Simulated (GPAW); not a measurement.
# Energy-loss spectra of GaCo at finite momentum

What would EELS show for GaCo at finite q?

Program: GPAW 26.7.0. Level of theory: DFT, PBE, plane-wave PAW (GPAW data sets), scalar-relativistic, RPA, finite momentum transfer. Results are calculated unless marked as measured.

### Step 1. The starting structure

The structure is cubic, space group Pm-3m (No. 221). The conventional cell has a = 2.878 Å, b = 2.878 Å, c = 2.878 Å, α = 90.00°, β = 90.00°, γ = 90.00°. Nearest to Ga lie 8 Co at 2.49 Å. Co has 8 Ga at 2.49 Å nearest. Farther neighbours are not listed.

Structure file:

```cif
data_structure
_symmetry_space_group_name_H-M 'P 1'
_symmetry_Int_Tables_number 1
_cell_length_a 2.8780
_cell_length_b 2.8780
_cell_length_c 2.8780
_cell_angle_alpha 90.000
_cell_angle_beta 90.000
_cell_angle_gamma 90.000
_cell_volume 23.84
loop_
_atom_site_label
_atom_site_type_symbol
_atom_site_fract_x
_atom_site_fract_y
_atom_site_fract_z
_atom_site_occupancy
Ga1 Ga 0.50000 0.50000 0.50000 1
Co2 Co 0.00000 0.00000 0.00000 1
```

### Step 2. Ground state

The self-consistent density comes first; it also tells whether there is a gap, which decides the occupations and the need for a Drude term.

This step: DFT, PBE, plane-wave PAW (GPAW data sets), scalar-relativistic, ground state (GPAW 26.7.0).

gs.py reads:

```python
from ase import Atoms
from ase.dft.bandgap import bandgap
from gpaw import GPAW, PW, FermiDirac

atoms = Atoms(['Ga', 'Co'],
              cell=[[2.878000000000, 0.000000000000, 0.000000000000],
                    [0.000000000000, 2.878000000000, 0.000000000000],
                    [0.000000000000, 0.000000000000, 2.878000000000]],
              scaled_positions=[[0.500000000000, 0.500000000000, 0.500000000000],
                                [0.000000000000, 0.000000000000, 0.000000000000]],
              pbc=[True, True, True])
atoms.calc = GPAW(mode=PW(500), xc='PBE', kpts={'size': (8, 8, 8), 'gamma': True},
                  occupations=FermiDirac(0.05), maxiter=150, txt='gs.txt')
print('energy (eV)', atoms.get_potential_energy())
print('Fermi level (eV)', atoms.calc.get_fermi_level())
print('valence electrons', atoms.calc.get_number_of_electrons())
print('gap (eV)', bandgap(atoms.calc, output=None)[0])
print('direct gap (eV)', bandgap(atoms.calc, direct=True, output=None)[0])
atoms.calc.write('gs.gpw')
```

Launch:

```console
$ OMP_NUM_THREADS=1 python gs.py
```

Numbers of over 12 decimals in the logs are rounded to 6 here.

The program printed:

```text
__  _  _
 | _ |_)|_||  |
 |__||  | ||/\| - 26.7.0

Versions:
  Python: 3.12.14
  ASE:    3.29.0
  Numpy:  2.5.5
  Scipy:  1.18.1
  Libxc:  7.0.0

Input parameters:
  mode=PW(ecut=500.0),
  kpts=MonkhorstPack(size=(8, 8, 8), gamma=True),
  maxiter=150,
  occupations=Occupations(name='fermi-dirac', width=0.05, fixmagmom=False),
  xc=XC(name='PBE')

Diagonalizing LCAO Hamiltonian
Converting LCAO to pw mode
   .------.
[...]
| band index |      eig [eV] | occ [0-2] |
|          0 |        -1.630 |     2.000 |
|          1 |         7.907 |     2.000 |
|          2 |         7.907 |     2.000 |
[...]
|         10 |        21.312 |     0.000 |
|         11 |        23.032 |     0.000 |

No gap
No difference between direct/indirect transitions

--- standard output ---
energy (eV) -11.600913
Fermi level (eV) 10.539643
valence electrons 12.0
gap (eV) 0.0
direct gap (eV) 0.0
[key lines of the parts left out:]
Converged in 9 steps
Free energy:     -11.607398
dipole moment: (-7.695488, -7.695488, -7.695488)  # |e|*Ang
```

Run time: 5.6 s. Hardware: 1 thread of Arm Neoverse V1, shared host; peak memory 0.13 GiB.

This run has no spin polarisation, although Co can carry a moment.

Numbers from this step:

- energy: -11.60 eV
- Fermi energy: 10.54 eV
- electrons: 12

There are states at the Fermi level within the smearing, so the occupations stay smeared.

### Step 3. Bands for the response

At the fixed density, many empty bands are solved on the mesh of the response, since the spectrum sums over them.

This step: DFT, PBE, plane-wave PAW (GPAW data sets), scalar-relativistic, bands at fixed density (GPAW 26.7.0).

nscf.py reads:

```python
from ase.dft.bandgap import bandgap
from gpaw import GPAW, FermiDirac

calc = GPAW('gs.gpw').fixed_density(kpts={'size': (15, 15, 15), 'gamma': True}, nbands=32, convergence={'bands': 26},
                                    occupations=FermiDirac(0.05), txt='nscf.txt')
print('gap (eV)', bandgap(calc, output=None)[0])
print('direct gap (eV)', bandgap(calc, direct=True, output=None)[0])
print('top band over the Fermi level (eV)', min(calc.get_eigenvalues(kpt=k)[25] for k in range(len(calc.get_ibz_k_points()))) - calc.get_fermi_level())
calc.write('full.gpw', mode='all')
```

Launch:

```console
$ OMP_NUM_THREADS=1 python nscf.py
```

The program printed:

```text
Diagonalizing LCAO Hamiltonian
Converting LCAO to pw mode
convergence criteria:
- Maximum integral of absolute [eigenst]ate change: 4e-08 eV^2 / valence electron
maximum number of iterations: 150

SCF iterations
|iter     |      energy | eigst |  dens |
|iter:   1||             | +3.04 |       |
|iter:   2||             | +1.06 |       |
|iter:   3||             | +0.35 |       |
[...]
|iter:   9||             | -6.86 |       |
|iter:  10||             | -7.32 |       |
|iter:  11||             | -7.63c|       |
SCF steps: 11
  __  _  _
 | _ |_)|_||  |
 |__||  | ||/\| - 26.7.0

Versions:
  Python: 3.12.14
  ASE:    3.29.0
  Numpy:  2.5.5
  Scipy:  1.18.1
  Libxc:  7.0.0

Input parameters:
  mode=PW(ecut=500.0),
  convergence={'bands': 26},
  gpts=array([15, 15, 15]),
  kpts=MonkhorstPack(size=(15, 15, 15), gamma=True),
  maxiter=150,
  nbands=32,
  occupations=Occupations(name='fermi-dirac', width=0.05, fixmagmom=False),
  parallel={},
  xc=XC(name='PBE')

--- standard output ---
gap (eV) 0.0
direct gap (eV) 0.0
top band over the Fermi level (eV) 31.466273
```

The job ended after 39 s (1 thread; peak memory 0.18 GiB).

### Step 4. Loss at finite momentum

At finite momentum transfer the loss function −Im 1/ε shows plasmons and single-particle transitions.

This step: DFT, PBE, plane-wave PAW (GPAW data sets), scalar-relativistic, RPA, finite momentum transfer (GPAW 26.7.0).

eels.py reads:

```python
import numpy as np
from gpaw.response.df import DielectricFunction

df = DielectricFunction('full.gpw', frequencies={'type': 'nonlinear', 'domega0': 0.03, 'omega2': 8},
                        ecut=50,
                        eta=0.15,
                        nbands=26,
                        txt='df.txt')
for i, q_c in enumerate([[0.0666666667, 0.0000000000, 0.0000000000], [0.1333333333, 0.0000000000, 0.0000000000], [0.2000000000, 0.0000000000, 0.0000000000], [0.2666666667, 0.0000000000, 0.0000000000], [0.3333333333, 0.0000000000, 0.0000000000], [0.4000000000, 0.0000000000, 0.0000000000]]):
    df.get_eels_spectrum(xc='RPA', q_c=np.array(q_c), filename=f'eels_{i}.csv')
```

Launch:

```console
$ OMP_NUM_THREADS=1 python eels.py
```

The program printed:

```text
Using integrator: PointIntegrator
NonLinearFrequencyDescriptor(from 0.000 to 49.084 eV, 463 points)
Nonperiodic BCs:  [False False False]
Using integrator: PointIntegrator
NonLinearFrequencyDescriptor(from 0.000 to 49.084 eV, 463 points)
Nonperiodic BCs:  [False False False]
Using integrator: PointIntegrator

Calculating chi0 body with:
    Ground state adapter containing:
    Number of spins: 1
    Number of kpoints: 3375
    Number of irreducible kpoints: 120
    Number of completely occupied states: 3
    Number of partially occupied states: 7

    Linear response parametrization:
    q_c: [0.0666666667, 0.0, 0.0]
    Number of frequency points: 463
    Planewave cutoff: 50.0
    Number of bands: 26
    Number of planewaves: 19
    Broadening (eta): 0.15

Integrating chi0 body.

Symmetries of q_c:
    Direct symmetries (Uq -> q): 8
    Indirect symmetries (TUq -> q): 0
In total 8 allowed symmetries.

540 groups of equivalent kpoints. 84.0% reduction.

Integral kind: spectral function
```

Elapsed: 45 s, on 1 thread; peak memory 0.23 GiB.

Numbers from this step:

```
centre of weight of the strongest loss peak in the window : 21.24 eV
```

The momentum lies along (1.00, 0.00, 0.00); shown as far as the bands summed reach, 31 eV; sum at mesh points, not converged in k. The loss function −Im 1/ε(q,E) by energy loss; read off at these points:

```csv
energy loss (eV),q = 0.15 Å⁻¹,q = 0.29 Å⁻¹,q = 0.44 Å⁻¹,q = 0.58 Å⁻¹,q = 0.73 Å⁻¹,q = 0.87 Å⁻¹
0.0,0,0,0,0,0,0
2.0,0.0643,0.0588,0.0446,0.0370,0.0308,0.0260
4.0,0.0727,0.106,0.112,0.0969,0.0774,0.0674
6.0,0.0647,0.0719,0.0956,0.107,0.114,0.111
8.0,0.0997,0.0974,0.0974,0.123,0.149,0.155
10.0,0.169,0.164,0.149,0.132,0.134,0.161
12.0,0.352,0.329,0.279,0.229,0.209,0.186
14.0,0.501,0.504,0.472,0.504,0.496,0.426
16.0,0.705,0.736,0.714,0.668,0.596,0.602
18.0,1.14,1.14,1.08,0.983,0.892,0.785
20.0,2.75,2.65,2.44,2.22,1.80,1.43
20.4,3.00,2.89,2.83,2.52,2.13,1.74
20.8,3.12,2.84,2.68,2.42,2.18,1.80
21.2,2.98,2.91,2.77,2.59,2.27,1.95
21.3,2.95,2.97,2.77,2.59,2.25,1.97
22.0,2.67,2.58,2.50,2.44,2.36,2.06
24.0,1.59,1.57,1.69,1.88,1.92,2.03
26.0,0.896,0.915,0.909,0.925,0.973,1.03
28.0,0.506,0.536,0.540,0.548,0.550,0.593
30.0,0.293,0.310,0.322,0.343,0.332,0.363
```

The loss function −Im 1/ε(q,E) (q = 0.15 Å⁻¹) has its highest peak at 20.8 eV.

### Step 5. Results

| Quantity | Value |
| --- | --- |
| centre of weight of the strongest loss peak in the window (loss at finite momentum, q = 0.15 per Å) | 21.2 eV |

**Reading.** At q = 0.15 Å⁻¹ the loss function has distinct maxima near 17.6 eV and 20.9 eV. Loss at finite momentum: the centre of weight of the main loss peak, taken over the points above half height, moves from 21.2 eV at q = 0.15 Å⁻¹ to 22.5 eV at 0.87 Å⁻¹. Heights and fine structure depend on the k-mesh and the broadening typed. The window ends at 31 eV, and stronger loss can lie above it. 

[Machine, clock and banner lines and Python warnings are left out of the logs.]

[Logs are printed without paths, hosts, clocks, repeated set-up lines and the standing remarks that a program may print on its own settings, such as how far it seeks lower states.]

[Hosts, paths, dates, database ids (printed as entryN), source tags and the programs' standing remarks are cut or masked in the printed files.]
